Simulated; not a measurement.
# ZnS (Wurtzite-2H): convergence and level of theory in optics

How far do the settings move the optical read-outs of ZnS (Wurtzite-2H)? The cell comes from an older database entry, whose edges can differ from later determinations, mostly by under a per cent.

Main program and level: unnamed code; DFT, PBE, plane-wave PAW, default files, scalar-relativistic, independent-particle optical response without local fields.

The database entry behind the starting cell differs from later determinations by our own check (about 0.4 % short), so it need not match the best structure at ambient conditions.

**1. The structure**

It takes space group P6_3mc (No. 186, hexagonal). Conventional cell: a = 3.811 Å, b = 3.811 Å, c = 6.234 Å, α = 90.00°, β = 90.00°, γ = 120.00°. Nearest to Zn lie 4 S at 2.31 to 2.40 Å. S has 4 Zn at 2.31 to 2.40 Å nearest. Farther neighbours and most contacts between anions are not listed.

**2. Spectrum**

With the density converged, the vertical transitions are summed over the zone.

The input, input.yaml:

```yaml
crystal:
  lattice:
    - [3.811, 0.0, 0.0]
    - [-1.9055, 3.3004228138, 0.0]
    - [0.0, 0.0, 6.234]
  atoms:
    - { symbol: Zn, position: [0.6666666667, 0.3333333333, 0.5] }
    - { symbol: Zn, position: [0.3333333333, 0.6666666667, 0.0] }
    - { symbol: S, position: [0.6666666667, 0.3333333333, 0.885] }
    - { symbol: S, position: [0.3333333333, 0.6666666667, 0.385] }
kpoints:
  mp_grid: { grid: [7, 7, 4] }
scf:
  occupations: { method: fixed }
hamiltonian:
  xc: pbe
  pseudopotentials: { kind: paw }
output:
  optics:
    e_range: [0, 22]
    de: 0.05
    sigma: 0.2
    nscf_kmesh: { grid: [12, 12, 5] }
    bands: { spectra_wanted_up_to: 22 }
```

Launch:

```bash
$ dft run input.yaml --threads 4 --pin off --max-ram 8192MiB --backend cpu --events-out ev --progress --plain --runs-dir out
```

Numbers of over 12 decimals in the logs are rounded to 6 here.

The program printed:

```text
[...]
Crystal: 4 atoms, lattice volume = 78.411 Å³
Basis set: ecut = 420 eV, 1521 PW (Γ)
Bands: 22, of which v1, the nominal top of the filled ones, is band 18 counted from 1 (17 counted from 0)
[...]
Space group: P63mc (ITA 186), of the structure as read, at distance tolerance 4.3e-5 Å
k-points: 24 of 196 (time reversal used)
[...]
preconditioner: auto → Resta (q_TF=auto, 2.396 Å⁻¹)  ε∞=6.6  [insulator: Δε(μ)=2.242 eV  Ē_g=10.669 eV  n_scr=22 (ndim 8)  ℏωp=25.2 eV  f_vac=0.040  ε∞_Penn≈6.6]
[...]
SCF 1 converged in 9 iterations: F = -8445.419758 eV  dr2 = 6.93e-12
[...]
SCF converged after 9 iterations
Free energy (F): -8445.419758 eV
[...]
Fermi energy:    5.866352 eV
[...]
(head of the table of spectra)
# eps_inf(xx yy zz) = 6.233880 6.233880 6.279093
# eps_inf_bands = all
# eps_inf_summed_bands(xx yy zz) = 6.173221 6.173221 6.217949
# eps_inf_completed(xx yy zz) = 6.233880 6.233880 6.279093
# k_sum = mesh_cells
# eps2_relative_error = 0.0009
# eps_inf_relative_error = 0.0037
# f_sum_n_eff(xx yy zz) = 18.005411 18.005411 17.956157 of n_electrons = 36.000000
# f_sum_n_eff_momentum_only(xx yy zz) = 19.539897 19.539897 19.429319
# n_bands = 61
# n_bands_set_by = photon_energy
# valid_up_to_ev = 32.269128
# evaluated_top_ev = 48.850000
# all_electron_strengths = true
# band_completion = completed
# lanczos_steps = 8
# wanted_up_to_ev = 22.000000
# change_inside_cells = 0.0002 (estimated)
```

Wall time 16 s (4 threads of AMD EPYC 9R45, shared host); peak memory 1 GiB.

Read-outs, printed or worked out from the files:

| Property | Result |
| --- | --- |
| electronic dielectric constant ε∞, mean over x, y and z (by symmetry where fewer were run) | 6.249 |
| absorption onset, first axis (α over 10⁴ cm⁻¹, or the direct gap if that lies higher) | 2.278 eV |
| main peak of Im epsilon, first axis | 6.927 eV |
| centre of weight of the strongest loss peak in the window | 18.06 eV |
| photocurrent from vertical transitions in a film 500 nm thick on a perfect mirror (two passes), AM1.5G, no front reflection, all carriers collected | 8.907 mA/cm² |
| least direct gap on the mesh | 2.247 eV |
| bands summed | 61 |
| spectra valid up to | 32.27 eV |
| program's estimate of the k-sum error in Im epsilon | 0.09 % |
| electrons in the f-sum | 18.01 |

The Im ε by photon energy; read off at these points:

```csv
photon energy (eV),E ∥ x or y,E ∥ z
1.50,0,0
2.00,0.00963,0.0133
2.50,0.596,0.712
3.00,0.980,1.18
3.50,1.27,1.53
4.00,3.23,2.06
4.50,4.60,5.42
5.00,7.86,11.1
5.30,10.9,11.7
5.50,11.1,11.5
5.85,11.4,8.80
6.00,10.5,6.94
6.50,9.26,9.64
6.80,11.3,12.4
7.00,11.6,11.1
7.50,7.97,6.61
8.00,6.21,6.07
8.50,6.00,5.56
9.00,3.76,3.64
9.50,3.26,3.01
10.00,3.32,3.43
10.50,2.91,3.00
11.00,1.93,1.96
11.50,1.55,1.58
12.00,1.45,1.47
12.50,1.14,1.09
13.00,1.07,1.05
13.50,0.917,0.971
14.00,0.750,0.892
14.50,0.744,0.745
15.00,0.644,0.742
15.50,0.532,0.606
16.00,0.462,0.467
16.50,0.456,0.435
17.00,0.453,0.446
17.50,0.412,0.373
18.00,0.394,0.346
18.50,0.386,0.364
19.00,0.410,0.441
19.50,0.416,0.456
20.00,0.310,0.351
20.50,0.279,0.286
21.00,0.256,0.274
21.50,0.250,0.254
22.00,0.258,0.252
```

The most distinct maxima of the Im ε (E ∥ x or y) lie at 5.85 and 6.95 eV, the highest at 6.95 eV. 

**3. Sum at the mesh points, 10×10×5**

How good is the plain sum over mesh points?

input.yaml: that of step 2 with these lines changed.

```diff
@@ -22,3 +22,4 @@
     sigma: 0.2
-    nscf_kmesh: { grid: [12, 12, 5] }
+    nscf_kmesh: { grid: [10, 10, 5] }
+    kdotp_interpolation: "off"
     bands: { spectra_wanted_up_to: 22 }
```

The program printed:

```text
[...]
Crystal: 4 atoms, lattice volume = 78.411 Å³
Basis set: ecut = 420 eV, 1521 PW (Γ)
Bands: 22, of which v1, the nominal top of the filled ones, is band 18 counted from 1 (17 counted from 0)
[...]
k-points: 24 of 196 (time reversal used)
[...]
SCF 1 converged in 9 iterations: F = -8445.419758 eV  dr2 = 6.93e-12
[...]
SCF converged after 9 iterations
Free energy (F): -8445.419758 eV
[...]
Fermi energy:    5.866352 eV
[...]
(head of the table of spectra)
# eps_inf(xx yy zz) = 6.247635 6.247635 6.302051
# eps_inf_bands = all
# eps_inf_summed_bands(xx yy zz) = 6.185708 6.185708 6.239715
# eps_inf_completed(xx yy zz) = 6.247635 6.247635 6.302051
# k_sum = mesh_points (output.optics.kdotp_interpolation: off)
# eps_inf_relative_error = 0.0039
# f_sum_n_eff(xx yy zz) = 17.894979 17.894979 17.854877 of n_electrons = 36.000000
# f_sum_n_eff_momentum_only(xx yy zz) = 19.478853 19.478853 19.378133
# n_bands = 60
# n_bands_set_by = photon_energy
# valid_up_to_ev = 32.107833
# evaluated_top_ev = 47.850000
# all_electron_strengths = true
# band_completion = completed
# lanczos_steps = 8
# wanted_up_to_ev = 22.000000
```

The job ended after 3.2 s (4 threads; peak memory 0.52 GiB).

Numbers from this step:

| Item | Value |
| --- | --- |
| electronic dielectric constant ε∞, mean over x, y and z (by symmetry where fewer were run) | 6.266 |
| centre of weight of the strongest loss peak in the window | 18.05 eV |
| bands summed | 60 |
| spectra valid up to | 32.11 eV |
| electrons in the f-sum | 17.89 |

The sum runs over mesh points 0.20 Å⁻¹ apart with no interpolation, so peaks are partly noise of the mesh and static values carry its error.

The runs together, line E ∥ x or y. Table of Im ε, E ∥ x or y by photon energy; read off at these points:

```csv
photon energy (eV),base run,"sum at the mesh points, 10×10×5"
1.50,0,0
2.00,0.00963,0.114
2.50,0.596,0.155
3.00,0.980,1.42
3.50,1.27,1.88
4.00,3.23,2.47
4.50,4.60,5.88
5.00,7.86,7.30
5.50,11.1,12.8
5.85,11.4,10.6
6.00,10.5,8.41
6.50,9.26,11.7
6.60,9.95,12.4
7.00,11.6,11.4
7.50,7.97,8.50
8.00,6.21,5.40
8.50,6.00,6.83
9.00,3.76,3.70
9.50,3.26,2.86
10.00,3.32,3.3
10.50,2.91,3.27
11.00,1.93,1.66
11.50,1.55,1.52
12.00,1.45,1.54
12.50,1.14,1.16
13.00,1.07,1.06
13.50,0.917,0.879
14.00,0.750,0.819
14.50,0.744,0.737
15.00,0.644,0.610
15.50,0.532,0.575
16.00,0.462,0.458
16.50,0.456,0.466
17.00,0.453,0.501
17.50,0.412,0.356
18.00,0.394,0.378
18.50,0.386,0.413
19.00,0.410,0.407
19.50,0.416,0.372
20.00,0.310,0.365
20.50,0.279,0.270
21.00,0.256,0.229
21.50,0.250,0.262
22.00,0.258,0.252
```

ε∞ goes from 6.25 to 6.27, the least direct gap stays at 2.25 eV and the centre of weight of the strongest loss peak stays at 18.1 eV, in 20 % of the base run's time.

**4. Norm-conserving files**

Norm-conserving potentials need a higher cutoff and treat the core region otherwise than PAW, so they check the potentials.

This step: DFT, PBE, plane waves, norm-conserving files, scalar-relativistic, independent-particle optical response without local fields.

input.yaml: that of step 3 with these lines changed.

```diff
@@ -16,3 +16,3 @@
   xc: pbe
-  pseudopotentials: { kind: paw }
+  pseudopotentials: { kind: nc }
 output:
@@ -22,4 +22,3 @@
     sigma: 0.2
-    nscf_kmesh: { grid: [10, 10, 5] }
-    kdotp_interpolation: "off"
+    nscf_kmesh: { grid: [12, 12, 5] }
     bands: { spectra_wanted_up_to: 22 }
```

The program printed:

```text
[...]
Crystal: 4 atoms, lattice volume = 78.411 Å³
Basis set: ecut = 1142.878222 eV, 6827 PW (Γ)
Bands: 32, of which v1, the nominal top of the filled ones, is band 26 counted from 1 (25 counted from 0)
[...]
k-points: 24 of 196 (time reversal used)
[...]
SCF 1 converged in 8 iterations: F = -11977.135118 eV  dr2 = 1.41e-8
[...]
SCF converged after 8 iterations
Free energy (F): -11977.135118 eV
[...]
Fermi energy:    7.394295 eV
[...]
(head of the table of spectra)
# eps_inf(xx yy zz) = 6.253428 6.253428 6.300225
# eps_inf_bands = all
# eps_inf_summed_bands(xx yy zz) = 6.183756 6.183756 6.230269
# eps_inf_completed(xx yy zz) = 6.253428 6.253428 6.300225
# k_sum = mesh_cells
# eps2_relative_error = 0.0010
# eps_inf_relative_error = 0.0037
# f_sum_n_eff(xx yy zz) = 19.384227 19.384227 19.331123 of n_electrons = 52.000000
# f_sum_n_eff_momentum_only(xx yy zz) = 27.347473 27.347473 27.375491
# n_bands = 71
# n_bands_set_by = photon_energy
# valid_up_to_ev = 33.409325
# evaluated_top_ev = 162.150000
# band_completion = completed
# lanczos_steps = 12
# wanted_up_to_ev = 22.000000
# change_inside_cells = 0.0002 (estimated)
```

The job ended after 43 s (4 threads; peak memory 2.1 GiB).

This step gave:

| Item | Value |
| --- | --- |
| electronic dielectric constant ε∞, mean over x, y and z (by symmetry where fewer were run) | 6.269 |
| absorption onset, first axis (α over 10⁴ cm⁻¹, or the direct gap if that lies higher) | 2.283 eV |
| main peak of Im epsilon, first axis | 6.933 eV |
| centre of weight of the strongest loss peak in the window | 18.01 eV |
| photocurrent from vertical transitions in a film 500 nm thick on a perfect mirror (two passes), AM1.5G, no front reflection, all carriers collected | 8.857 mA/cm² |
| least direct gap on the mesh | 2.249 eV |
| bands summed | 71 |
| spectra valid up to | 33.41 eV |
| program's estimate of the k-sum error in Im epsilon | 0.1 % |
| electrons in the f-sum | 19.38 |

The runs together, line E ∥ x or y. The Im ε, E ∥ x or y by photon energy; read off at these points:

```csv
photon energy (eV),base run,norm-conserving files
1.50,0,0
2.00,0.00963,0.00890
2.50,0.596,0.588
3.00,0.980,0.973
3.50,1.27,1.26
4.00,3.23,3.19
4.50,4.60,4.57
5.00,7.86,7.80
5.50,11.1,11.1
5.85,11.4,11.4
6.00,10.5,10.5
6.50,9.26,9.21
7.00,11.6,11.7
7.50,7.97,8.02
8.00,6.21,6.25
8.50,6.00,6.05
9.00,3.76,3.80
9.50,3.26,3.28
10.00,3.32,3.34
10.50,2.91,2.94
11.00,1.93,1.95
11.50,1.55,1.57
12.00,1.45,1.46
12.50,1.14,1.16
13.00,1.07,1.09
13.50,0.917,0.935
14.00,0.750,0.762
14.50,0.744,0.758
15.00,0.644,0.659
15.50,0.532,0.547
16.00,0.462,0.474
16.50,0.456,0.469
17.00,0.453,0.467
17.50,0.412,0.426
18.00,0.394,0.406
18.50,0.386,0.399
19.00,0.410,0.421
19.50,0.416,0.430
20.00,0.310,0.321
20.50,0.279,0.289
21.00,0.256,0.266
21.50,0.250,0.261
22.00,0.258,0.269
```

ε∞ goes from 6.25 to 6.27, the least direct gap stays at 2.25 eV, the onset stays at 2.28 eV and the main peak stays at 6.93 eV, at 2.7 times the base run's time.

**5. The ladder**

Times are for 4 threads of AMD EPYC 9R45, shared host. The series side by side:

```csv
no.,run,"electronic dielectric constant ε∞, mean over x, y and z (by symmetry where fewer were run)",centre of weight of the strongest loss peak in the window (eV),least direct gap on the mesh (eV),time,memory (GiB)
1,spectrum,6.249,18.06,2.247,16 s,1.0
2,"sum at the mesh points, 10×10×5 (k not converged)",6.266,18.05,2.247,3.2 s,0.52
3,norm-conserving files,6.269,18.01,2.249,43 s,2.1
```

**6. What came out**

```
electronic dielectric constant ε∞, mean over x, y and z (by symmetry where fewer were run) (independent particles)                                  : 6.25
absorption onset, first axis (α over 10⁴ cm⁻¹, or the direct gap if that lies higher)                                                               : 2.28 eV
main peak of Im epsilon, first axis                                                                                                                 : 6.93 eV
centre of weight of the strongest loss peak in the window, first axis                                                                               : 18.1 eV
photocurrent from vertical transitions in a film 500 nm thick on a perfect mirror (two passes), AM1.5G, no front reflection, all carriers collected : 8.91 mA/cm²
```

In words: ε∞ changes by under 1 % in “norm-conserving files” and “sum at the mesh points, 10×10×5”. The absorption coefficient passes 10⁴ cm⁻¹ at 2.28 eV, inside the visible range. Excitons and phonon-assisted transitions are missing, and so are local fields; PBE gaps are as a rule too small, which pulls the onset down and ε∞ up. In the base run ε includes the program's bounded estimate of what the bands above those summed add.

[Logs are printed without paths, hosts, clocks, repeated set-up lines and the standing remarks that a program may print on its own settings, such as how far it seeks lower states.]

[Hosts, paths, dates, database ids (printed as entryN), source tags and the programs' standing remarks are cut or masked in the printed files.]
